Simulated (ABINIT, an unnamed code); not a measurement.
Two runs on RbCl (Pm-3m).

```
Rb Cl
1.0
     3.93597    0.00000    0.00000
     0.00000    3.93597    0.00000
     0.00000    0.00000    3.93597
Rb Cl
1 1
Direct
  0.00000 0.00000 0.00000
  0.50000 0.50000 0.50000
```

The cell and positions are those that the Materials Project relaxed with its own functionals (PBE, PBE+U or r2SCAN), kept fixed. This is not the form that RbCl usually takes at ambient conditions.

The first (ABINIT, G0W0 on LDA, norm-conserving files, 2×2×2 mesh, 48 bands, screening to 114.3 eV, Godby-Needs plasmon pole) moved the gap on the mesh from 4.52 eV to 7.27 eV.

**Question.** What gap does the second give (ABINIT, G0W0 on LDA, norm-conserving files, 2×2×2 mesh, 48 bands, screening to 114.3 eV, contour deformation)?

7.18 eV, that is −0.09 eV from the first. These two treatments agree here; that need not hold for other pole counts or grids.

In the G0W0 run levels were corrected at 2 k points alone, so a gap called «on the mesh» is the least over those, and an edge elsewhere would be missed.

The 2×2×2 mesh is coarse for this cell, which bears on the long-range parts of exchange and screening.

Wall times in the study that this comes from, which may hold more runs than are used here (ABINIT, LDA, RbCl, 2 atoms, cutoff 24 Ha), all on 1 thread of Intel Xeon Platinum 8488C (Sapphire Rapids), shared host:

| run | k-mesh | bands | screening cutoff | frequencies | wall time |
| --- | --- | --- | --- | --- | --- |
| SCF | 6×6×6 | – | – | – | 13 s |
| states at fixed density | 2×2×2 | 117 | – | – | 27 s |
| screening | 2×2×2 | 48 | 4.2 Ha | plasmon pole | 3.4 s |
| G0W0 self-energy | 2×2×2 | 48 | 4.2 Ha | plasmon pole | 5 s |
| screening | 2×2×2 | 48 | 4.2 Ha | – | 4.3 s |
| G0W0 self-energy | 2×2×2 | 48 | 4.2 Ha | contour deformation | 3.5 s |

Each time is that of one step. Some steps read the files of earlier runs, which need not all be listed here.

[Paths, hosts, dates, memory and timing lines, banners, echoed tables and standing remarks are left out of the program output.]

[Logs are printed without paths, hosts, clocks, repeated set-up lines and the standing remarks that a program may print on its own settings, such as how far it seeks lower states.]

[Runs of the session that timed out or met a known fault of the program may be left out.]

[Hosts, paths, dates, database ids (printed as entryN), source tags and the programs' standing remarks are cut or masked in the printed files.]

[G0W0 gaps are taken among the corrected bands and points alone; a level outside them can change the order at an edge.]

[Where the unnamed code stands beside ABINIT at settings called matched, ABINIT's density can come from a denser mesh and the files from another edition; pairs whose starting gaps differed by over 0.03 eV were left out, so agreement reads better than it is.]
